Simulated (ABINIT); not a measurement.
# Quasiparticle gap of SrAlSiH (P3m1) in ABINIT, part 3 of 3

Wanted: ground state, empty states, screening and self-energy for SrAlSiH (P3m1).

ABINIT 10.8.3; LDA and many-body steps on it, plane waves. Known limits of the many-body steps: not at the basis limit; no spin-orbit coupling; coarse k mesh.

So far. Step 3 (Bands along the symmetry lines): The gap is 0.528 eV, −0.005 eV from the run before at this level. Step 4 (Empty states on the mesh, 3×3×2 mesh, 112 bands): On this mesh the gap is 0.899 eV. The earlier step found 0.533 eV, so this mesh misses an edge.

### Step 5. Screening, 3×3×2 mesh, 102 bands, screening to 130.6 eV

The RPA dielectric matrix is built and inverted for each q.

This step: RPA screening on LDA, plane waves, norm-conserving pseudopotentials.

run.abi

```
acell 3*1.0 Angstrom
rprim 
  4.229390707967 0.000000000008 0.000000000000
  -2.114695353990 3.662759795625 0.000000000000
  0.000000000000 0.000000000000 4.964784000000
ntypat 4
znucl 38 13 14 1
natom 4
typat 1 2 3 4
xred 
  0.000000000000 0.000000000000 0.000185000000
  0.666666666667 0.333333333333 0.460426000000
  0.333333333333 0.666666666667 0.554735000000
  0.666666666667 0.333333333333 0.107654000000
pp_dirpath "pseudos"
pseudos "Sr.upf, Al.upf, Si.upf, H.upf"
ecut 31
ngkpt 3 3 2
nshiftk 1
shiftk 0 0 0
kptopt 1
chksymbreak 0
istwfk *1
occopt 1
irdwfk 1
optdriver 3
nband 102
ecuteps 4.8
inclvkb 2
awtr 1
symchi 1
indata_prefix "in"
outdata_prefix "out"
tmpdata_prefix "tmp"
```

Run with:

```sh
OMP_NUM_THREADS=1 mpirun -n 4 abinit run.abi > log
```

Numbers of over 12 decimals in the logs are rounded to 6 here.

What it wrote:

```text
.Version 10.8.3 of ABINIT. v10.8.2 released Aug 2026.

 Symmetries : space group P3 m 1 (#156); Bravais hP (primitive hexag.)
[... echo of the input left out ...]
== DATASET  1 ==================================================================
-   mpi_nproc: 4, omp_nthreads: 1 (-1 if OMP is not activated)

--- !DatasetInfo
iteration_state: {dtset: 1, }
dimensions: {natom: 4, nkpt: 6, mband: 102, nsppol: 1, nspinor: 1, nspden: 1, mpw: 4308, }
cutoff_energies: {ecut:  31.0, pawecutdg:  -1.0, }
electrons: {nelect:   1.80000000E+01, charge:   0.00000000E+00, occopt:   1.00000000E+00, tsmear:   1.00000000E-02, }

 SCREENING: Calculation of the susceptibility and dielectric matrices

 Based on a program developped by R.W. Godby, V. Olevano, G. Onida, and L. Reining.
 Incorporated in ABINIT by V. Olevano, G.-M. Rignanese, and M. Torrent.
.Using double precision arithmetic ; gwpc =  8

[... cell and pseudopotentials left out ...]
--------------------------------------------------------------------------------

 ==== K-mesh for the wavefunctions ====
 Number of points in the irreducible wedge :     6
[... list of points left out ...]
 Together with  6 symmetry operations and time-reversal symmetry
 yields    18 points in the full Brillouin Zone.

 ==== Q-mesh for the screening function ====
 Number of points in the irreducible wedge :     6
[... list of points left out ...]
 Together with  6 symmetry operations and time-reversal symmetry
 yields    18 points in the full Brillouin Zone.

 setmesh: FFT mesh size selected  =    25x   25x   36
          total number of points  =        22500

 vcoul_init : cutoff-mode = AUXILIARY_FUNCTION
 q-points for optical limit:   1
     1)      0.000010    0.000020    0.000030

- screening: taking advantage of time-reversal symmetry
- Maximum band index for partially occupied states nbvw = 9
- Remaining bands to be divided among processors   nbcw = 93
- Number of bands treated by each node ~23

 Number of electrons calculated from density =   18.0000; Expected =   18.0000
 average of density, n =  0.034681
 r_s =    1.9023
 omega_plasma =   17.9639 [eV]

 calculating chi0 at frequencies [eV] :
  1    0.000000E+00    0.000000E+00
  2    0.000000E+00    1.796388E+01

--------------------------------------------------------------------------------
  q-point number  1        q = ( 0.000000, 0.000000, 0.000000) [r.l.u.]
--------------------------------------------------------------------------------
[... chi0 elements left out ...]
 For q-point:  0.000010 0.000020 0.000030
  dielectric constant =  21.3726
  dielectric constant without local fields =  24.1735

  Average fulfillment of the sum rule on Im[epsilon] for q-point    1 :     81.76  [%]
[... wings left out ...]
  q-point number  2        q = ( 0.333333, 0.000000, 0.000000) [r.l.u.]
--------------------------------------------------------------------------------
[... chi0 elements left out ...]
  Average fulfillment of the sum rule on Im[epsilon] for q-point    2 :     87.14  [%]

 [... 4 further q-points ...]
```

Wall time 11 s (4 MPI ranks of Arm Neoverse V2, shared host); peak memory 0.66 GiB.

This step gave:

| Property | Result |
| --- | --- |
| ε∞ with local fields, on this mesh, along the program's q direction | 21.37 |
| the same without local fields | 24.17 |
| plasma frequency | 17.96 eV |
| plane waves in the screening matrix | 237 |

Local fields lower ε∞ by 12 %. On a Γ-centred mesh this coarse the value itself is usually too large, while a short band sum pulls it down.

### Step 6. Self-energy, 3×3×2 mesh, 102 bands, screening to 130.6 eV

The self-energy is evaluated for the states that the input lists, and the levels follow from it, in one-shot runs by the linearised quasiparticle equation.

This step: G0W0 on LDA, plane waves, norm-conserving pseudopotentials.

Edit run.abi of step 5 so:

```diff
@@ -25,8 +25,19 @@
 irdwfk 1
-optdriver 3
+optdriver 4
 nband 102
+gwcalctyp 0
+ecutsigx 31
+symsigma 1
+nkptgw 3
+kptgw 
+  0.0000000000 0.0000000000 0.5000000000
+  0.3333333333 0.0000000000 0.0000000000
+  0.0000000000 0.0000000000 0.0000000000
+bdgw 
+  7 11
+  8 11
+  8 12
 ecuteps 4.8
-inclvkb 2
-awtr 1
-symchi 1
+irdscr 1
+ppmodel 1
 indata_prefix "in"
```

What it wrote:

```text
.Version 10.8.3 of ABINIT. v10.8.2 released Aug 2026.

 Symmetries : space group P3 m 1 (#156); Bravais hP (primitive hexag.)
[... echo of the input left out ...]
== DATASET  1 ==================================================================
-   mpi_nproc: 4, omp_nthreads: 1 (-1 if OMP is not activated)

--- !DatasetInfo
iteration_state: {dtset: 1, }
dimensions: {natom: 4, nkpt: 6, mband: 102, nsppol: 1, nspinor: 1, nspden: 1, mpw: 4308, }
cutoff_energies: {ecut:  31.0, pawecutdg:  -1.0, }
electrons: {nelect:   1.80000000E+01, charge:   0.00000000E+00, occopt:   1.00000000E+00, tsmear:   1.00000000E-02, }

 SIGMA: Calculation of the GW corrections

 Based on a program developped by R.W. Godby, V. Olevano, G. Onida, and L. Reining.
 Incorporated in ABINIT by V. Olevano, G.-M. Rignanese, and M. Torrent.
.Using double precision arithmetic ; gwpc =  8

[... cell and pseudopotentials left out ...]
--------------------------------------------------------------------------------

 ==== K-mesh for the wavefunctions ====
 Number of points in the irreducible wedge :     6
[... list of points left out ...]
 Together with  6 symmetry operations and time-reversal symmetry
 yields    18 points in the full Brillouin Zone.

 ==== Q-mesh for screening function ====
 Number of points in the irreducible wedge :     6
[... list of points left out ...]
 Together with  6 symmetry operations and time-reversal symmetry
 yields    18 points in the full Brillouin Zone.

 vcoul_init : cutoff-mode = AUXILIARY_FUNCTION
 q-points for optical limit:   1
     1)      0.000010    0.000020    0.000030
 setmesh: FFT mesh size selected  =    36x   36x   48
          total number of points  =        62208

 Number of electrons calculated from density =   18.0000; Expected =   18.0000
 average of density, n =  0.034681
 r_s =    1.9023
 omega_plasma =   17.9639 [eV]

 === KS Band Gaps ===
  >>>> For spin  1
   Minimum direct gap =   1.7238 [eV], located at k-point      :   0.0000  0.0000  0.5000
   Fundamental gap    =   0.8989 [eV], Top of valence bands at :   0.0000  0.0000  0.5000
                                       Bottom of conduction at :   0.3333  0.0000  0.0000
 SIGMA fundamental parameters:
 PLASMON POLE MODEL  1
 number of plane-waves for SigmaX                 4265
 number of plane-waves for SigmaC and W            237
 number of plane-waves for wavefunctions          4265
 number of bands                                   102
 number of independent spin polarizations            1
 number of spinorial components                      1
 number of k-points in IBZ                           6
 number of q-points in IBZ                           6
 number of symmetry operations                       6
 number of k-points in BZ                           18
 number of q-points in BZ                           18
 number of frequencies for dSigma/dE                 9
 frequency step for dSigma/dE [eV]                0.25
 number of omega for Sigma on real axis              0
 max omega for Sigma on real axis  [eV]           0.00
 zcut for avoiding poles [eV]                     0.10

 EPSILON^-1 parameters (SCR file):
 dimension of the eps^-1 matrix on file            237
 dimension of the eps^-1 matrix used               237
 number of plane-waves for wavefunctions          4265
 number of bands                                   102
 number of q-points in IBZ                           6
 number of frequencies                               2
 number of real frequencies                          1
 number of imag frequencies                          1

 matrix elements of self-energy operator (all in [eV])

 Perturbative Calculation

--- !SelfEnergy_ee
iteration_state: {dtset: 1, }
kpoint     : [   0.000,    0.000,    0.500, ]
spin       : 1
KS_gap     :    1.724
QP_gap     :    2.450
Delta_QP_KS:    0.727
data: !SigmaeeData |
     Band     E0 <VxcDFT>   SigX SigC(E0)      Z dSigC/dE  Sig(E)    E-E0       E
        7   5.307 -10.362 -12.055   1.182   0.755  -0.325 -10.748  -0.386   4.922
        8   5.307 -10.362 -12.055   1.182   0.755  -0.325 -10.748  -0.386   4.922
        9   5.592 -10.313 -11.668   0.945   0.760  -0.316 -10.625  -0.312   5.280
       10   7.316  -9.701  -5.271  -3.893   0.772  -0.295  -9.286   0.415   7.730
       11   7.316  -9.701  -5.271  -3.893   0.772  -0.295  -9.286   0.415   7.730

--- !SelfEnergy_ee
iteration_state: {dtset: 1, }
kpoint     : [   0.333,    0.000,    0.000, ]
spin       : 1
KS_gap     :    1.837
QP_gap     :    2.294
Delta_QP_KS:    0.456
data: !SigmaeeData |
     Band     E0 <VxcDFT>   SigX SigC(E0)      Z dSigC/dE  Sig(E)    E-E0       E
        8   4.262 -10.088 -12.125   1.521   0.749  -0.336 -10.475  -0.387   3.875
        9   4.653  -9.594 -10.850   0.974   0.758  -0.319  -9.808  -0.214   4.439
       10   6.491  -9.134  -5.164  -3.656   0.772  -0.296  -8.891   0.242   6.733
       11   7.790  -9.324  -5.027  -3.971   0.774  -0.291  -9.072   0.253   8.043

--- !SelfEnergy_ee
iteration_state: {dtset: 1, }
kpoint     : [   0.000,    0.000,    0.000, ]
spin       : 1
KS_gap     :    2.108
QP_gap     :    2.601
Delta_QP_KS:    0.493
data: !SigmaeeData |
     Band     E0 <VxcDFT>   SigX SigC(E0)      Z dSigC/dE  Sig(E)    E-E0       E
        8   4.924 -10.190 -11.812   1.198   0.756  -0.323 -10.511  -0.321   4.603
        9   4.924 -10.190 -11.812   1.198   0.756  -0.323 -10.511  -0.321   4.603
       10   7.032  -9.222  -5.044  -3.954   0.766  -0.306  -9.050   0.172   7.204
       11   8.508  -9.456  -4.949  -4.168   0.761  -0.314  -9.198   0.258   8.765
       12   8.508  -9.456  -4.949  -4.168   0.761  -0.314  -9.198   0.258   8.765

== END DATASET(S) ==============================================================
================================================================================

 -outvars: echo values of variables after computation  --------
           etotal      0.0000000000E+00
            nband         102
             nkpt           6
          spgroup         156
 [... the other variables as echoed above ...]

 Calculation completed.
```

Elapsed: 9.3 s, on 4 MPI ranks; peak memory 0.63 GiB; 37 s of CPU time.

Numbers from this step:

```
G0W0 gap on the points computed              : 1.453 eV
starting gap on the mesh                     : 0.8991 eV
k of the valence top                         : 0, 0, 0.5
k of the conduction bottom                   : 0.3333, 0, 0
Z at the valence top                         : 0.76
Z at the conduction bottom                   : 0.772
least direct G0W0 gap on the computed points : 2.294 eV
```

The gap on the mesh goes from 0.90 eV to 1.45 eV, a correction of +0.55 eV. The start differs from the 0.53 eV found before because the two sample other k points.

Limits: finite bands, cutoff and mesh; no spin-orbit coupling; coarse k mesh. v1 is the top filled band, c1 the lowest empty one. The levels before and after the correction (eV, zero at the valence-band top of each column):

|  | conduction bottom | valence top |
| --- | --- | --- |
| Kohn-Sham | 0.90 | 0.00 |
| G0W0 | 1.45 | 0.00 |

|  | level | energy (eV) |
| --- | --- | --- |
| Kohn-Sham | (0 0 0.5) v3-v2 | -0.284 |
| Kohn-Sham | (0 0 0.5) v1 | 0.000 |
| Kohn-Sham | (0 0 0.5) c1-c2 | 1.724 |
| Kohn-Sham | (0.333 0 0) v2 | -1.330 |
| Kohn-Sham | (0.333 0 0) v1 | -0.939 |
| Kohn-Sham | (0.333 0 0) c1 | 0.899 |
| Kohn-Sham | (0.333 0 0) c2 | 2.198 |
| G0W0 | (0 0 0.5) v3-v2 | -0.358 |
| G0W0 | (0 0 0.5) v1 | 0.000 |
| G0W0 | (0 0 0.5) c1-c2 | 2.450 |
| G0W0 | (0.333 0 0) v2 | -1.405 |
| G0W0 | (0.333 0 0) v1 | -0.841 |
| G0W0 | (0.333 0 0) c1 | 1.453 |
| G0W0 | (0.333 0 0) c2 | 2.763 |

### Step 7. Where the time went

Times are wall times on 4 MPI ranks of Arm Neoverse V2, shared host, good to a factor of about two.

| step | time | share | memory (GiB) |
| --- | --- | --- | --- |
| ground state | 16 s | 16 % | 0.34 |
| bands along the symmetry lines | 31 s | 32 % | 0.35 |
| empty states on the mesh | 30 s | 31 % | 0.33 |
| screening | 11 s | 11 % | 0.66 |
| self-energy | 9.3 s | 10 % | 0.63 |

### Step 8. What came out

| Item | Value |
| --- | --- |
| LDA gap | 0.53 eV, indirect |
| G0W0 gap on the mesh | 1.45 eV |
| G0W0 gap over the zone (rigid shift) | 1.08 eV |
| GW settings | 3×3×2 mesh, 102 bands, screening to 130.6 eV, Godby-Needs plasmon pole |
| known limits | not at the basis limit; no spin-orbit coupling; coarse k mesh |

What this shows: G0W0 moves the gap on the mesh from 0.90 eV to 1.45 eV (+0.55 eV), with Z of 0.76 and 0.77 at the edges. The mesh misses the band edges by 0.37 eV in all; a rigid shift gives 1.08 eV for the zone. Local fields lower the RPA ε∞ on this mesh from 24.17 to 21.37; a Γ-centred mesh this coarse tends to raise both, most where the direct gap is narrow, while a short band sum lowers them. Only 3 of the mesh's irreducible points were corrected, so a valley elsewhere could overtake. Bands and cutoff are finite, so the gap is not at the basis limit. The miss can reach some tenths of an eV and take either sign; the mesh is an error of its own. In the G0W0 run levels were corrected at 3 k points alone, so a gap called «on the mesh» is the least over those, and an edge elsewhere would be missed. A denser mesh or path gives a starting gap of 0.53 eV: the GW mesh misses a band edge, so its gaps are not the fundamental one. The 3×3×2 mesh is coarse for this cell, which bears on the long-range parts of exchange and screening. The many-body steps are scalar-relativistic: spin-orbit coupling is not in them.

[Paths, hosts, dates, memory and timing lines, banners, echoed tables and standing remarks are left out of the program output.]

[Logs are printed without paths, hosts, clocks, repeated set-up lines and the standing remarks that a program may print on its own settings, such as how far it seeks lower states.]

[Runs of the session that timed out or met a known fault of the program may be left out.]

[Hosts, paths, dates, database ids (printed as entryN), source tags and the programs' standing remarks are cut or masked in the printed files.]

[G0W0 gaps are taken among the corrected bands and points alone; a level outside them can change the order at an edge.]

[Where the unnamed code stands beside ABINIT at settings called matched, ABINIT's density can come from a denser mesh and the files from another edition; pairs whose starting gaps differed by over 0.03 eV were left out, so agreement reads better than it is.]
